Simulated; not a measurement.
# Pt_Ga in GaN (F-43m), charge −1, part 2 of 2

Aim: the structure, spin and electronic states of Pt_Ga in GaN (F-43m) with charge −1. The model is a cell of 54 host atoms with 1 Ga taken out and 1 Pt put in.

Plane-wave PAW DFT, r2SCAN; relaxation and single points of a defect supercell at fixed charge in a uniform background.

So far: Set-up; Relaxation, r2SCAN.

### Step 3. Single point on the relaxed structure

Level of this step: plane-wave PAW DFT, r2SCAN; single point of a charged defect supercell on the structure relaxed with r2SCAN; PAW set soft_1.

This run also reports how far each state near the gap is spread.

File qm1.point/input.yaml:

```yaml
crystal:
  checkpoint: "../qm1.relax.run"
  host: checkpoint
total_charge: -1
basis:
  ecutwfc: 500
  xc_grid: 2
hamiltonian:
  xc: r2scan
  pseudopotentials: { kind: paw, paw: { folder: soft_1 } }
kpoints:
  mp_grid: { grid: [2, 2, 2], shift: [0.5, 0.5, 0.5] }
scf:
  occupations: { method: fixed }
  max_iter: 60
output:
  forces: true
  eigenvalues: true
  charged_corrections:
    epsilon: 6.0
    static_epsilon: 10.56
    defect_position: [0.333333, 0.666667, 0.666667]
  eigenstates: { localisation: true }
  populations: true
  band_densities: [{ bands: [v1, v1] }, { bands: [c1, c1] }]
  write_density: true
  write_potential: true
  volumetric_format: npy
checkpoint:
  read: "../qm1.relax.run"
  write: "../qm1.point.run"
  compress: false
  write_wavefunctions: false
  write_every: 100000
```

The run is started by

```console
> dft run input.yaml --threads 4 --pin off --max-ram 15073MiB --backend cpu --events-out ev --progress --plain --runs-dir out
```

Numbers of over 12 decimals in the logs are rounded to 6 here.

The program printed:

```text
[...]
crystal.checkpoint: the structure is that of <dir>, a `relax` run, at its step 10: its result, under r2scan at a charge of -1 e; 54 atoms read, 0 with a starting moment; crystal.structure_sha256 for this input is
[...]
Crystal: 54 atoms, lattice volume = 614.353 Å³
Basis set: ecut = 500 eV, 15593 PW (Γ), exchange–correlation on 144×144×144 points (8 copies of the dense FFT grid, shifted against one another)
Bands: 300, of which v1, the nominal top of the filled ones, is band 246 counted from 1 (245 counted from 0)
Symmetry: 1 space group operations
[...]
k-points: 4 of 8 (time reversal used)
[...]
SCF iter   1: F=—  HF=-121492.831560 eV  |F-HF|=—  |Δ(HF+E_count)|=         —  Δρ=4.46e-7  dr2=9.37e-10  dr2_τ=5.65e-11  ethr=1.00e-12  ⟨swp⟩=3.0  Hψ=2950  notcnv=0
[...]
SCF iter   2: F=-121492.831560 eV  HF=-121492.831560 eV  |F-HF|=1.89e-10  |Δ(HF+E_count)|=  1.46e-10  Δρ=2.71e-7  dr2=3.88e-10  dr2_τ=1.01e-11  ethr=1.00e-12  ⟨swp⟩=5.0  Hψ=5152  notcnv=0
SCF 1 converged in 2 iterations: F = -121492.831560 eV  dr2 = 3.88e-10
[...]
SCF converged after 2 iterations
Free energy (F): -121492.831560 eV
[...]
Internal energy: -121492.831560 eV  (E = F + TS)
E sigma→0 (E₀):  -121492.831560 eV
Fermi energy:    11.116883 eV
[...]
--- Forces (eV/Å), atoms counted from 1 ---
  atom   1  Ga     0.00370397     0.00087980     0.00007757
  atom   2  N      0.00029059    -0.00123513    -0.00093020
  [... 15 atoms left out ...]
  atom  18  N     -0.00058671    -0.00646205    -0.00531023
  [... 2 atoms left out ...]
  atom  21  Ga    -0.00375114     0.00285666    -0.00164431
  [... 3 atoms left out ...]
  atom  25  Ga    -0.00140224     0.00069588     0.00149478
  [... 3 atoms left out ...]
  atom  29  Ga    -0.00271572    -0.00492855    -0.00222617
  atom  30  N      0.00753381    -0.00492238    -0.00343120
  [... 2 atoms left out ...]
  atom  33  Ga    -0.00115013    -0.00187556    -0.00269933
  atom  34  N      0.00830755    -0.00174286    -0.00289498
  atom  35  Pt    -0.00442468     0.00692316     0.00394608
  atom  36  N      0.00064745     0.00788077     0.00760652
  [... 16 atoms left out ...]
  atom  53  Ga     0.00000605    -0.00169805    -0.00010407
  [... 1 atom left out ...]
  max |Σ_I F_I| component: 3.04e-3 eV/Å
--- Charged-cell corrections in eV (Makov–Payne, q = -1.000 e, ε = 6.000 of the electrons, 10.560 with the ions) ---
[...]
E_corr1          = +0.407697  (monopole, q²α_M/2εL)
  F Makov-Payne    = n/a  (the rows are of the electrons' constant alone; dft place-levels tells what screens the charge)
[...]
--- Band table (eV) ---
[...]
[... further k-points left out ...]
--- Löwdin populations: 54 sites ---
  site symbol       q [e]
     0     Ga     12.1718
     1      N      5.8158
  [... 15 atoms left out ...]
    17      N      5.8373
  [... 2 atoms left out ...]
    20     Ga     12.1949
  [... 3 atoms left out ...]
    24     Ga     12.1949
  [... 3 atoms left out ...]
    28     Ga     12.2012
    29      N      5.7526
  [... 2 atoms left out ...]
    32     Ga     12.2012
    33      N      5.7525
    34     Pt     17.1748
    35      N      5.8896
  [... 16 atoms left out ...]
    52     Ga     12.1864
  [... 1 atom left out ...]
  spilling = 0.001913 (of n_electrons = 492.000000)
--- Band densities, each state counted as filled ---
  window                                       electrons  max residual (eV)  cut levels
  bands: [v1, v1]                               2.000000             1.6e-9           0
  bands: [c1, c1]                               2.000000             4.6e-6           0
```

Elapsed: 56 s, on 4 threads of Intel Xeon Platinum 8259CL at 2.50GHz (Skylake/Cascade Lake), shared host; peak memory 4.3 GiB.

From eigenstates.tsv, first k-point; energies on the run's zero. The participation number counts the atoms that a state is spread over, of 54; bands count from 0.

```tsv
spin	band	energy (eV)	occupation	participation	largest share on	share
both	240	9.479	2.00	20.3	Pt35	0.16
both	241	9.502	2.00	29.1	N6	0.05
both	242	9.674	2.00	6.3	Pt35	0.37
both	243	9.974	2.00	4.3	Pt35	0.45
both	244	11.015	2.00	5.1	Pt35	0.39
both	245	11.084	2.00	6.0	Pt35	0.33
both	246	11.864	0.00	4.2	Pt35	0.43
both	247	12.595	0.00	52.7	Pt35	0.02
both	248	14.284	0.00	52.5	Ga37	0.03
both	249	14.373	0.00	49.1	Ga9	0.04
both	250	14.411	0.00	48.2	Ga9	0.04
```

Under r2SCAN at the first k-point of a 2×2×2 shifted mesh, the highest filled state is spread over 6 of 54 atoms, and the lowest empty one, 0.78 eV above it, is spread over 4 of 54 atoms.

Löwdin populations of the atoms near the centre, and their excess over far atoms of the same element, which can also hold differences between inequivalent host sites (the log counts sites from 0):

```tsv
atom	distance from the centre (Å)	electrons	excess
Pt35	0.48	17.175	-
N34	2.01	5.753	-0.064
N30	2.01	5.753	-0.064
N36	2.10	5.890	0.073
N18	2.33	5.837	0.020
Ga21	3.13	12.195	0.019
Ga25	3.14	12.195	0.019
Ga53	3.15	12.186	0.010
```

Smooth density of the highest filled band in the ac plane at fractional y = 0.667, through the centre, with atoms of Ga and Pt within 0.45 Å of it.

Ten steps, logarithmic in the rise over the least value, from '_' (0.00 Å⁻³) to '@' (0.34 Å⁻³), each cell a mean:
```
..______________..--::________________________________
____....______________..::::..________________________
__..::::....____..::....::--::..__________________....
..__::::::::......--==--..----::..__....__....____..::
::..::::..::::--..--****==::----::__..::::..::........
......::..**++++**::==**##==..::::....::::::::::....__
..__::----##@@%%@@%%--==**++::__..::..............::::
++----++**##%%@@@@@@**::--==--__..====::__________::++
==--::==**%%@@@@%%##++::..::::..__::--::____________::
__....--++##@@@@**%%**--....__________________________
______..--++**##++--++--..____________________________
__..::..__::==++==....::..____________________________
____::--..__..::::............________________________
______::::..__________....::::....____________________
________________..____....::::::..____________________
________________::--..__....::........________________
________________..::..______....____....______________
____________________..________________________________
______________________....____________________________
________________________....__________________________
____________________....______________________________
____________________..::..____________________________
..______________....__......________________________..
::..____________--==::______________________________::
```
Columns run along a (9.5 Å), rows up along c (9.5 Å). Atoms in or near the plane, at fractional coordinates: Ga at (0.00, 0.01), Ga at (0.00, 0.34), Ga at (0.00, 0.67), Ga at (0.34, 0.00), Ga at (0.33, 0.34), Pt at (0.28, 0.67), Ga at (0.67, 0.00), Ga at (0.67, 0.34), Ga at (0.66, 0.67).

Smooth density of the lowest empty band in the ac plane at fractional y = 0.667, through the centre, with atoms of Ga and Pt within 0.45 Å of it.

Ten steps, logarithmic in the rise over the least value, from '0' (0.00 Å⁻³) to '9' (0.67 Å⁻³), each cell a mean:
```
110000000000000000000000011
210000000000000000000000122
331012110000000000000000023
332134321000000000000000012
221146642000000000000000001
000158863000000000000000000
000037972000000000000000000
000002576200000000000000000
000001069851000000000000000
000000148973000000000000000
000000004652000000000000000
000000000013321000000000000
000000000135642000000000000
000000000024542100000000000
000000000000011000000000000
000000001100000001200000000
000000000100001000110000000
000000000000000000000000000
000000000000000000000000000
000000000000000000000000000
000000000000000000000000000
000000000000000000000010000
100000000000000000000010012
210000000000000000000000012
```
Columns run along a (9.5 Å), rows up along c (9.5 Å). Atoms in or near the plane, at fractional coordinates: Ga at (0.00, 0.01), Ga at (0.00, 0.34), Ga at (0.00, 0.67), Ga at (0.34, 0.00), Ga at (0.33, 0.34), Pt at (0.28, 0.67), Ga at (0.67, 0.00), Ga at (0.67, 0.34), Ga at (0.66, 0.67).

Valence density in the ac plane at fractional y = 0.667, through the centre, with atoms of Ga and Pt within 0.45 Å of it. It is the smooth field of the valence electrons, not physical close to the nuclei.

Ten steps, logarithmic in the rise over the least value, from '0' (0 e/Å³) to '9' (37 e/Å³), each cell a mean:
```
763100026973100026873100015
232000001342100001332100001
111000000111100000111100000
111100000012210000112110000
122111110012221000122221000
111123432111222122112221122
521124665311111257521221246
962114677531001159962111149
873112567641000026862100026
342101245531000001332000001
111100112221000000111100000
112110001122100000112110000
122211000122221000122221000
112221122112332122112321122
521221247522222246522221246
962111149962111148972111149
873100026873100025873100025
332100001332100001332100001
111100000111100000111100000
112110000112110000122110000
122221000122221000122221000
212221112112221122112221123
631221246521221246521221257
962111148962111149962111149
```
Columns run along a (9.5 Å), rows up along c (9.5 Å). Atoms in or near the plane, at fractional coordinates: Ga at (0.00, 0.01), Ga at (0.00, 0.34), Ga at (0.00, 0.67), Ga at (0.34, 0.00), Ga at (0.33, 0.34), Pt at (0.28, 0.67), Ga at (0.67, 0.00), Ga at (0.67, 0.34), Ga at (0.66, 0.67).

From the caveats of place-levels on the r2SCAN run of this state at a 2×2×2 shifted mesh, each cut to its opening words:

- charge −1: its alignment with the host at atomic sites is doubtful: the mean over the far sites moves by +0.1622 eV from their farther parts to their nearer, more than [...]

### Step 4. Outcome

```json
{"charge": "−1", "total moment": "none, the run has no spin polarisation", "energy over the lowest state of this charge, uncorrected": "0.24 eV", "energy gained in the first finished relaxation of this state as set up": "3.00 eV, from the randomly displaced start", "largest displacement from the ideal sites": "0.48 Å", "neighbours of Pt35": "N 1.98, N 2.07, N 2.07, N 2.52, Ga 2.69, Ga 2.94, Ga 2.94 Å", "correction by place-levels, image charge and alignment (r2SCAN)": "-0.07 eV", "move of Pt35 off its site": "0.48 Å", "highest filled state at the first k-point": "spread over 6 of 54 atoms", "lowest empty state at the first k-point": "0.78 eV above it, spread over 4 of 54 atoms"}
```

What this shows: At charge −1 the cell relaxes by 3.00 eV from its start (a figure that depends in part on that start) in its first finished relaxation; after the last one (r2SCAN) atoms stand up to 0.48 Å from the ideal sites; at the first k-point the highest filled state is spread over 6 of 54 atoms and the lowest empty one lies 0.78 eV above it. place-levels (r2SCAN) holds charge −1 at 2 μB (lowest) and 0 μB (0.25 eV over the lowest), and puts (0/−1) at 1.75 eV above the valence top, with a gap of 2.17 eV. Another run of this charge, with another spin or start, lies 0.24 eV lower under r2SCAN at a 2×2×2 shifted mesh, so this is not the ground state. The energy fell by 2.996 eV from the randomly displaced start; against the sites as typed, Pt35 ends farthest off, by 0.48 Å, once the mean shift is taken out. What this leaves open: r2SCAN makes the gap too small and tends to spread out bound carriers; spin–orbit coupling, which can matter with heavy atoms, is left out.

[Logs are printed without paths, hosts, clocks, repeated set-up lines and the standing remarks that a program may print on its own settings, such as how far it seeks lower states.]

[Hosts, paths, dates, database ids (printed as entryN), source tags and the programs' standing remarks are cut or masked in the printed files.]

[A defect's name tells the site on which it was built; relaxed atoms can leave that site.]

[For some hosts the program warned that the k-mesh of the response run may be too coarse for force constants and the static dielectric constant; such warnings are not shown here.]
